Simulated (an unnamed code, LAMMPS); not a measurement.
# Settings and their price: glassy 84SiO2-16BaO (mol %) (71 atoms)

Density of this cell: 3.13 g/cm³. The cell holds 71 atoms: 21 Si, 4 Ba and 46 O. Its edges and angles: a = 9.980 Å, b = 9.980 Å, c = 9.980 Å, α = 90.0°, β = 90.0°, γ = 90.0°. 71 atoms (21 Si, 4 Ba, 46 O) placed at random at 2.83 g/cm³, melted at 4000 K for 10 ps at fixed volume with the Morse and Coulomb pair potential with partial charges (Pedone, Malavasi, Menziani, Cormack and Segre, J. Phys. Chem. B 110, 11780 (2006)). Quenched from 4000 K to 300 K at 200 K/ps and fixed volume, held 10 ps at zero pressure, then minimised at fixed cell.

Geometry: as in the input.

Reference run: Kohn-Sham DFT, PBE, PAW (set soft_2), plane waves (unnamed code), cutoff 420 eV, Γ point, fixed occupations.

| Quantity | Value |
| --- | --- |
| r.m.s. force component | 1.053 eV/Å |
| pressure | 5.339 GPa |
| gap (highest filled to lowest empty level) | 2.605 eV |
| SCF cycles | 9 |
| time | 16 s on 4 threads of Intel Xeon Platinum 8488C (Sapphire Rapids), shared host |

Q: Estimate how much each variant changes the results, and its time and memory.
- functional PBE0
- functional RPBE
- accuracy high
- r2SCAN+rVV10 (500 eV)
- hamiltonian.dispersion = "d3bjatm"

Differences are against the plane-wave reference (Kohn-Sham DFT, PBE, PAW (set soft_2), plane waves), whose r.m.s. force component is 1.05 eV/Å. Energies are set beside the reference only for runs with its functional, potentials and electron count. Times are for 4 threads of Intel Xeon Platinum 8488C (Sapphire Rapids), shared host. The reference's time includes ELF and grids, which some other runs skip.

```
                               run  Δ force, r.m.s. (meV/Å)  share of r.m.s. force (%)  Δ energy (meV/atom)  Δ pressure (GPa)  Δ gap (eV)  cycles     time  host memory (GiB)
                         reference                        -                          -                    -                 -           -       9     16 s                1.3
                   functional PBE0                      186                       17.6                    -             -4.67        2.28      17  2.2 min                2.7
                   functional RPBE                     67.9                       6.45                    -              3.20       0.142      10     11 s                1.3
                     accuracy high                    0.012                     0.0012                    0                 0           0      11     11 s                1.4
             r2SCAN+rVV10 (500 eV)                      135                       12.8                    -             -5.32       0.401       9     97 s                4.1
hamiltonian.dispersion = "d3bjatm"                     8.59                      0.815                    -             -1.66           0       9    8.8 s                1.3
```

Among the changes of functional, dispersion, potentials or spin set against this reference that can be judged, functional PBE0 moves the forces most, by 186 meV/Å r.m.s. (18 %). Left aside here: hamiltonian.dispersion = "d3bjatm" (8.6 meV/Å). The setting accuracy high changes forces by 0.012 meV/Å r.m.s. The gap changes by +2.28 eV with PBE0. 

[Logs are printed without paths, hosts, clocks, repeated set-up lines and the standing remarks that a program may print on its own settings, such as how far it seeks lower states.]

[Hosts, paths, dates, database ids (printed as entryN), source tags and the programs' standing remarks are cut or masked in the printed files.]
